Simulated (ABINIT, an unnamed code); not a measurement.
# How the form of the self-energy moves the gap of BaZnBO3F (P-6)

Wanted: the gap of BaZnBO3F (P-6) under several approximations, with cost.

Calculated with ABINIT 10.8.3; LDA and many-body steps on it, plane waves.

### Step 1. Starting point

It takes space group P-6 (No. 174, hexagonal). The conventional cell has a = 5.066 Å, b = 5.066 Å, c = 4.280 Å, α = 90.00°, β = 90.00°, γ = 120.00°. Nearest to Ba lie 6 O at 2.80 Å and 3 F at 2.92 Å. Zn has 3 O at 1.94 Å and 2 F at 2.14 Å nearest. B has 3 O at 1.37 Å nearest. O has 1 B at 1.37 Å and 1 Zn at 1.94 Å and 2 Ba at 2.80 Å nearest. Nearest to F lie 2 Zn at 2.14 Å and 3 Ba at 2.92 Å. Farther neighbours and most contacts between anions are not listed.

The cell and positions come from the Crystallography Open Database and are kept as given unless a step says otherwise. Spin-orbit coupling is left out unless a step names it.

### Step 2. Empty states on the mesh, 3×3×2 mesh, 201 bands

This step: ABINIT 10.8.3; DFT, LDA, plane waves, norm-conserving pseudopotentials.

The sums over transitions need many empty states on a uniform mesh; this step solves for them.

run.abi reads:

```
acell 3*1.0 Angstrom
rprim 
  5.065789999979 0.000000000005 0.000000000000
  -2.532894999994 4.387102830216 0.000000000000
  0.000000000000 0.000000000000 4.279990000000
ntypat 5
znucl 56 30 5 8 9
natom 7
typat 1 2 3 4 4 4 5
xred 
  0.000000000000 0.000000000000 0.000000000000
  0.333333333333 0.666666666667 0.500000000000
  0.666666666667 0.333333333333 0.500000000000
  0.386200000000 0.313000000000 0.500000000000
  0.926800000000 0.613800000000 0.500000000000
  0.687000000000 0.073200000000 0.500000000000
  0.333333333333 0.666666666667 0.000000000000
pp_dirpath "pseudos"
pseudos "Ba.upf, Zn.upf, B.upf, O.upf, F.upf"
ecut 36
ngkpt 3 3 2
nshiftk 1
shiftk 0 0 0
kptopt 1
chksymbreak 0
iscf -2
irdden 1
istwfk *1
nband 201
nbdbuf 18
tolwfr 1e-09
nstep 60
prtvol 0
indata_prefix "in"
outdata_prefix "out"
tmpdata_prefix "tmp"
```

Run with:

```bash
> OMP_NUM_THREADS=1 mpirun -n 4 abinit run.abi > log
```

Numbers of over 12 decimals in the logs are rounded to 6 here.

The program printed:

```text
.Version 10.8.3 of ABINIT. v10.8.2 released Aug 2026.

 Symmetries : space group P-6 (#174); Bravais hP (primitive hexag.)
[... echo of the input left out ...]
== DATASET  1 ==================================================================
-   mpi_nproc: 4, omp_nthreads: 1 (-1 if OMP is not activated)

--- !DatasetInfo
iteration_state: {dtset: 1, }
dimensions: {natom: 7, nkpt: 6, mband: 201, nsppol: 1, nspinor: 1, nspden: 1, mpw: 6682, }
cutoff_energies: {ecut:  36.0, pawecutdg:  -1.0, }
[...]
2.87075    2.88273    2.88273    2.89557    2.89557    2.91056    2.92021    2.92021
   2.92681    2.92681    2.98329    2.98331    2.99979    3.02264    3.02441    3.03170
   3.04218
 prteigrs : prtvol=0 or 1, do not print more k-points.

== END DATASET(S) ==============================================================
================================================================================

 -outvars: echo values of variables after computation  --------
            nband         201
             nkpt           6
          spgroup         174
 [... the other variables as echoed above ...]

 Calculation completed.
```

Wall time 2.1 min (4 MPI ranks of Arm Neoverse V1, shared host); peak memory 0.46 GiB; 8.4 min of CPU time.

Numbers from this step:

| Property | Result |
| --- | --- |
| gap | 3.590 eV |
| k of the valence top | 0.3333, 0.3333, 0 |
| k of the conduction bottom | 0, 0, 0 |
| least direct gap | 4.188 eV |
| k points computed | 6 |
| lowest point of the top converged band, above the valence top | 72.0715 eV |

On this mesh the gap is 3.590 eV.

The density comes from a self-consistent run that is not shown.

### Step 3. Screening, 3×3×2 mesh, 92 bands, screening to 114.3 eV

The RPA dielectric matrix is built and inverted for each q.

This step: RPA screening on LDA, plane waves, norm-conserving pseudopotentials.

run.abi: that of step 2 with these lines changed.

```diff
@@ -25,10 +25,11 @@
 chksymbreak 0
-iscf -2
-irdden 1
 istwfk *1
-nband 201
-nbdbuf 18
-tolwfr 1e-09
-nstep 60
-prtvol 0
+occopt 1
+irdwfk 1
+optdriver 3
+nband 92
+ecuteps 4.2
+inclvkb 2
+awtr 1
+symchi 1
 indata_prefix "in"
```

The program printed:

```text
.Version 10.8.3 of ABINIT. v10.8.2 released Aug 2026.

 Symmetries : space group P-6 (#174); Bravais hP (primitive hexag.)
[... echo of the input left out ...]
== DATASET  1 ==================================================================
-   mpi_nproc: 4, omp_nthreads: 1 (-1 if OMP is not activated)

--- !DatasetInfo
iteration_state: {dtset: 1, }
dimensions: {natom: 7, nkpt: 6, mband: 92, nsppol: 1, nspinor: 1, nspden: 1, mpw: 6682, }
cutoff_energies: {ecut:  36.0, pawecutdg:  -1.0, }
electrons: {nelect:   5.80000000E+01, charge:   0.00000000E+00, occopt:   1.00000000E+00, tsmear:   1.00000000E-02, }

 SCREENING: Calculation of the susceptibility and dielectric matrices

 Based on a program developped by R.W. Godby, V. Olevano, G. Onida, and L. Reining.
 Incorporated in ABINIT by V. Olevano, G.-M. Rignanese, and M. Torrent.
.Using double precision arithmetic ; gwpc =  8

[... cell and pseudopotentials left out ...]
--------------------------------------------------------------------------------

 ==== K-mesh for the wavefunctions ====
 Number of points in the irreducible wedge :     6
[... list of points left out ...]
 Together with  6 symmetry operations and time-reversal symmetry
 yields    18 points in the full Brillouin Zone.

 ==== Q-mesh for the screening function ====
 Number of points in the irreducible wedge :     6
[... list of points left out ...]
 Together with  6 symmetry operations and time-reversal symmetry
 yields    18 points in the full Brillouin Zone.

 setmesh: FFT mesh size selected  =    30x   30x   30
          total number of points  =        27000

 vcoul_init : cutoff-mode = AUXILIARY_FUNCTION
 q-points for optical limit:   1
     1)      0.000010    0.000020    0.000030

- screening: taking advantage of time-reversal symmetry
- Maximum band index for partially occupied states nbvw = 29
- Remaining bands to be divided among processors   nbcw = 63
- Number of bands treated by each node ~15

 Number of electrons calculated from density =   58.0000; Expected =   58.0000
 average of density, n =  0.090357
 r_s =    1.3824
 omega_plasma =   28.9960 [eV]

 calculating chi0 at frequencies [eV] :
  1    0.000000E+00    0.000000E+00
  2    0.000000E+00    2.899596E+01

--------------------------------------------------------------------------------
  q-point number  1        q = ( 0.000000, 0.000000, 0.000000) [r.l.u.]
--------------------------------------------------------------------------------
[... chi0 elements left out ...]
 For q-point:  0.000010 0.000020 0.000030
  dielectric constant =   2.9049
  dielectric constant without local fields =   3.1869

  Average fulfillment of the sum rule on Im[epsilon] for q-point    1 :     35.57  [%]
[... wings left out ...]
  q-point number  2        q = ( 0.333333, 0.000000, 0.000000) [r.l.u.]
--------------------------------------------------------------------------------
[... chi0 elements left out ...]
  Average fulfillment of the sum rule on Im[epsilon] for q-point    2 :     44.36  [%]

 [... 4 further q-points ...]
```

Elapsed: 37 s, on 4 MPI ranks; peak memory 1 GiB; 2.4 min of CPU time.

Numbers from this step:

- ε∞ with local fields, on this mesh, along the program's q direction: 2.905
- the same without local fields: 3.187
- plasma frequency: 29.00 eV
- plane waves in the screening matrix: 277

Local fields lower ε∞ by 9 %. On a Γ-centred mesh this coarse the value itself is usually too large, while a short band sum pulls it down.

### Step 4. G0W0, Godby-Needs plasmon pole

The self-energy is evaluated for the states that the input lists, and the levels follow from it, in one-shot runs by the linearised quasiparticle equation.

This step: G0W0 on LDA, plane waves, norm-conserving pseudopotentials.

run.abi: that of step 3 with these lines changed.

```diff
@@ -28,8 +28,17 @@
 irdwfk 1
-optdriver 3
+optdriver 4
 nband 92
+gwcalctyp 0
+ecutsigx 36
+symsigma 1
+nkptgw 2
+kptgw 
+  0.3333333333 0.3333333333 0.0000000000
+  0.0000000000 0.0000000000 0.0000000000
+bdgw 
+  28 31
+  28 31
 ecuteps 4.2
-inclvkb 2
-awtr 1
-symchi 1
+irdscr 1
+ppmodel 1
 indata_prefix "in"
```

The program printed:

```text
.Version 10.8.3 of ABINIT. v10.8.2 released Aug 2026.

 Symmetries : space group P-6 (#174); Bravais hP (primitive hexag.)
[... echo of the input left out ...]
== DATASET  1 ==================================================================
-   mpi_nproc: 4, omp_nthreads: 1 (-1 if OMP is not activated)

--- !DatasetInfo
iteration_state: {dtset: 1, }
dimensions: {natom: 7, nkpt: 6, mband: 92, nsppol: 1, nspinor: 1, nspden: 1, mpw: 6682, }
cutoff_energies: {ecut:  36.0, pawecutdg:  -1.0, }
electrons: {nelect:   5.80000000E+01, charge:   0.00000000E+00, occopt:   1.00000000E+00, tsmear:   1.00000000E-02, }

 SIGMA: Calculation of the GW corrections

 Based on a program developped by R.W. Godby, V. Olevano, G. Onida, and L. Reining.
 Incorporated in ABINIT by V. Olevano, G.-M. Rignanese, and M. Torrent.
.Using double precision arithmetic ; gwpc =  8

[... cell and pseudopotentials left out ...]
--------------------------------------------------------------------------------

 ==== K-mesh for the wavefunctions ====
 Number of points in the irreducible wedge :     6
[... list of points left out ...]
 Together with  6 symmetry operations and time-reversal symmetry
 yields    18 points in the full Brillouin Zone.

 ==== Q-mesh for screening function ====
 Number of points in the irreducible wedge :     6
[... list of points left out ...]
 Together with  6 symmetry operations and time-reversal symmetry
 yields    18 points in the full Brillouin Zone.

 vcoul_init : cutoff-mode = AUXILIARY_FUNCTION
 q-points for optical limit:   1
     1)      0.000010    0.000020    0.000030
 setmesh: FFT mesh size selected  =    45x   45x   45
          total number of points  =        91125

 Number of electrons calculated from density =   58.0000; Expected =   58.0000
 average of density, n =  0.090357
 r_s =    1.3824
 omega_plasma =   28.9960 [eV]

 === KS Band Gaps ===
  >>>> For spin  1
   Minimum direct gap =   4.1880 [eV], located at k-point      :   0.0000  0.0000  0.0000
   Fundamental gap    =   3.5898 [eV], Top of valence bands at :   0.3333  0.3333  0.0000
                                       Bottom of conduction at :   0.0000  0.0000  0.0000
 SIGMA fundamental parameters:
 PLASMON POLE MODEL  1
 number of plane-waves for SigmaX                 6591
 number of plane-waves for SigmaC and W            277
 number of plane-waves for wavefunctions          6591
 number of bands                                    92
 number of independent spin polarizations            1
 number of spinorial components                      1
 number of k-points in IBZ                           6
 number of q-points in IBZ                           6
 number of symmetry operations                       6
 number of k-points in BZ                           18
 number of q-points in BZ                           18
 number of frequencies for dSigma/dE                 9
 frequency step for dSigma/dE [eV]                0.25
 number of omega for Sigma on real axis              0
 max omega for Sigma on real axis  [eV]           0.00
 zcut for avoiding poles [eV]                     0.10

 EPSILON^-1 parameters (SCR file):
 dimension of the eps^-1 matrix on file            277
 dimension of the eps^-1 matrix used               277
 number of plane-waves for wavefunctions          6591
 number of bands                                    92
 number of q-points in IBZ                           6
 number of frequencies                               2
 number of real frequencies                          1
 number of imag frequencies                          1

 matrix elements of self-energy operator (all in [eV])

 Perturbative Calculation

--- !SelfEnergy_ee
iteration_state: {dtset: 1, }
kpoint     : [   0.333,    0.333,    0.000, ]
spin       : 1
KS_gap     :    4.922
QP_gap     :    7.074
Delta_QP_KS:    2.152
data: !SigmaeeData |
     Band     E0 <VxcDFT>   SigX SigC(E0)      Z dSigC/dE  Sig(E)    E-E0       E
       28   2.445 -20.036 -25.537   4.570   0.800  -0.250 -20.781  -0.745   1.700
       29   3.150 -21.208 -26.908   4.813   0.800  -0.250 -21.917  -0.709   2.441
       30   8.072  -9.004  -4.268  -3.083   0.873  -0.146  -7.561   1.443   9.515
       31   9.334 -15.305  -9.763  -2.892   0.844  -0.184 -13.067   2.238  11.572

--- !SelfEnergy_ee
iteration_state: {dtset: 1, }
kpoint     : [   0.000,    0.000,    0.000, ]
spin       : 1
KS_gap     :    4.188
QP_gap     :    6.504
Delta_QP_KS:    2.316
data: !SigmaeeData |
     Band     E0 <VxcDFT>   SigX SigC(E0)      Z dSigC/dE  Sig(E)    E-E0       E
       28   2.552 -21.988 -27.907   4.864   0.803  -0.246 -22.835  -0.847   1.705
       29   2.552 -21.988 -27.907   4.864   0.803  -0.246 -22.835  -0.847   1.705
       30   6.740 -10.839  -6.266  -2.874   0.865  -0.156  -9.369   1.470   8.209
       31   9.153 -12.244  -6.864  -3.121   0.859  -0.165 -10.305   1.939  11.092

== END DATASET(S) ==============================================================
================================================================================

 -outvars: echo values of variables after computation  --------
           etotal      0.0000000000E+00
            nband          92
             nkpt           6
          spgroup         174
 [... the other variables as echoed above ...]

 Calculation completed.
```

Elapsed: 11 s, on 4 MPI ranks; peak memory 0.82 GiB; 43 s of CPU time.

Numbers from this step:

- G0W0 gap on the points computed: 5.768 eV
- starting gap on the mesh: 3.590 eV
- k of the valence top: 0.3333, 0.3333, 0
- k of the conduction bottom: 0, 0, 0
- Z at the valence top: 0.8
- Z at the conduction bottom: 0.865
- least direct G0W0 gap on the computed points: 6.504 eV

The gap on the mesh goes from 3.59 eV to 5.77 eV, a correction of +2.18 eV.

### Step 5. G0W0, Hybertsen-Louie plasmon pole

run.abi: that of step 4 with these lines changed.

```diff
@@ -42,3 +42,3 @@
 irdscr 1
-ppmodel 1
+ppmodel 2
 indata_prefix "in"
```

The program printed:

```text
.Version 10.8.3 of ABINIT. v10.8.2 released Aug 2026.

 Symmetries : space group P-6 (#174); Bravais hP (primitive hexag.)
[... echo of the input left out ...]
== DATASET  1 ==================================================================
-   mpi_nproc: 4, omp_nthreads: 1 (-1 if OMP is not activated)

--- !DatasetInfo
iteration_state: {dtset: 1, }
dimensions: {natom: 7, nkpt: 6, mband: 92, nsppol: 1, nspinor: 1, nspden: 1, mpw: 6682, }
cutoff_energies: {ecut:  36.0, pawecutdg:  -1.0, }
electrons: {nelect:   5.80000000E+01, charge:   0.00000000E+00, occopt:   1.00000000E+00, tsmear:   1.00000000E-02, }

 SIGMA: Calculation of the GW corrections

 Based on a program developped by R.W. Godby, V. Olevano, G. Onida, and L. Reining.
 Incorporated in ABINIT by V. Olevano, G.-M. Rignanese, and M. Torrent.
.Using double precision arithmetic ; gwpc =  8

[... cell and pseudopotentials left out ...]
--------------------------------------------------------------------------------

 ==== K-mesh for the wavefunctions ====
 Number of points in the irreducible wedge :     6
[... list of points left out ...]
 Together with  6 symmetry operations and time-reversal symmetry
 yields    18 points in the full Brillouin Zone.

 ==== Q-mesh for screening function ====
 Number of points in the irreducible wedge :     6
[... list of points left out ...]
 Together with  6 symmetry operations and time-reversal symmetry
 yields    18 points in the full Brillouin Zone.

 vcoul_init : cutoff-mode = AUXILIARY_FUNCTION
 q-points for optical limit:   1
     1)      0.000010    0.000020    0.000030
 setmesh: FFT mesh size selected  =    45x   45x   45
          total number of points  =        91125

 Number of electrons calculated from density =   58.0000; Expected =   58.0000
[...]
number of omega for Sigma on real axis              0
 max omega for Sigma on real axis  [eV]           0.00
 zcut for avoiding poles [eV]                     0.10

 EPSILON^-1 parameters (SCR file):
 dimension of the eps^-1 matrix on file            277
 dimension of the eps^-1 matrix used               277
 number of plane-waves for wavefunctions          6591
 number of bands                                    92
 number of q-points in IBZ                           6
 number of frequencies                               2
 number of real frequencies                          1
 number of imag frequencies                          1

 matrix elements of self-energy operator (all in [eV])

 Perturbative Calculation

--- !SelfEnergy_ee
iteration_state: {dtset: 1, }
kpoint     : [   0.333,    0.333,    0.000, ]
spin       : 1
KS_gap     :    4.922
QP_gap     :    7.331
Delta_QP_KS:    2.410
data: !SigmaeeData |
     Band     E0 <VxcDFT>   SigX SigC(E0)      Z dSigC/dE  Sig(E)    E-E0       E
       28   2.445 -20.036 -25.537   4.238   0.878  -0.139 -21.146  -1.109   1.335
       29   3.150 -21.208 -26.908   4.518   0.879  -0.138 -22.246  -1.038   2.112
       30   8.072  -9.004  -4.268  -3.225   0.908  -0.102  -7.632   1.372   9.444
[...]
--- !SelfEnergy_ee
iteration_state: {dtset: 1, }
kpoint     : [   0.000,    0.000,    0.000, ]
spin       : 1
KS_gap     :    4.188
QP_gap     :    6.771
Delta_QP_KS:    2.583
data: !SigmaeeData |
     Band     E0 <VxcDFT>   SigX SigC(E0)      Z dSigC/dE  Sig(E)    E-E0       E
[...]
30   6.740 -10.839  -6.266  -3.047   0.904  -0.106  -9.460   1.379   8.119
       31   9.153 -12.244  -6.864  -3.280   0.902  -0.108 -10.349   1.895  11.047

== END DATASET(S) ==============================================================
================================================================================

 -outvars: echo values of variables after computation  --------
           etotal      0.0000000000E+00
            nband          92
             nkpt           6
          spgroup         174
 [... the other variables as echoed above ...]

 Calculation completed.
```

Run time: 11 s. Hardware: 4 MPI ranks; peak memory 0.81 GiB; 42 s of CPU time.

This step gave:

| Property | Result |
| --- | --- |
| G0W0 gap on the points computed | 6.007 eV |
| starting gap on the mesh | 3.590 eV |
| k of the valence top | 0.3333, 0.3333, 0 |
| k of the conduction bottom | 0, 0, 0 |
| Z at the valence top | 0.879 |
| Z at the conduction bottom | 0.904 |
| least direct G0W0 gap on the computed points | 6.771 eV |

Against G0W0 in ABINIT (3×3×2 mesh, 92 bands, screening to 114.3 eV, Godby-Needs plasmon pole), the gap moves by +0.239 eV.

### Step 6. G0W0, Engel-Farid plasmon pole

run.abi: that of step 5 with these lines changed.

```diff
@@ -42,3 +42,3 @@
 irdscr 1
-ppmodel 2
+ppmodel 4
 indata_prefix "in"
```

The program printed:

```text
.Version 10.8.3 of ABINIT. v10.8.2 released Aug 2026.

 Symmetries : space group P-6 (#174); Bravais hP (primitive hexag.)
[... echo of the input left out ...]
== DATASET  1 ==================================================================
-   mpi_nproc: 4, omp_nthreads: 1 (-1 if OMP is not activated)

--- !DatasetInfo
iteration_state: {dtset: 1, }
dimensions: {natom: 7, nkpt: 6, mband: 92, nsppol: 1, nspinor: 1, nspden: 1, mpw: 6682, }
cutoff_energies: {ecut:  36.0, pawecutdg:  -1.0, }
[...]
Band     E0 <VxcDFT>   SigX SigC(E0)      Z dSigC/dE  Sig(E)    E-E0       E
[...]
30   6.740 -10.839  -6.266  -2.937   0.879  -0.138  -9.401   1.438   8.178
       31   9.153 -12.244  -6.864  -3.188   0.874  -0.144 -10.329   1.915  11.068

== END DATASET(S) ==============================================================
================================================================================

 -outvars: echo values of variables after computation  --------
           etotal      0.0000000000E+00
            nband          92
             nkpt           6
          spgroup         174
 [... the other variables as echoed above ...]

 Calculation completed.
```

The job ended after 7.6 s (4 MPI ranks; peak memory 0.79 GiB).

This step gave:

| Quantity | Value |
| --- | --- |
| G0W0 gap on the points computed | 5.745 eV |
| starting gap on the mesh | 3.590 eV |
| k of the valence top | 0.3333, 0.3333, 0 |
| k of the conduction bottom | 0, 0, 0 |
| least direct G0W0 gap on the computed points | 6.48 eV |

Against G0W0 in ABINIT (3×3×2 mesh, 92 bands, screening to 114.3 eV, Godby-Needs plasmon pole), the gap moves by −0.023 eV.

(Continued in part 2 of 2.)

[Paths, hosts, dates, memory and timing lines, banners, echoed tables and standing remarks are left out of the program output.]

[Logs are printed without paths, hosts, clocks, repeated set-up lines and the standing remarks that a program may print on its own settings, such as how far it seeks lower states.]

[Runs of the session that timed out or met a known fault of the program may be left out.]

[Hosts, paths, dates, database ids (printed as entryN), source tags and the programs' standing remarks are cut or masked in the printed files.]

[G0W0 gaps are taken among the corrected bands and points alone; a level outside them can change the order at an edge.]

[Where the unnamed code stands beside ABINIT at settings called matched, ABINIT's density can come from a denser mesh and the files from another edition; pairs whose starting gaps differed by over 0.03 eV were left out, so agreement reads better than it is.]
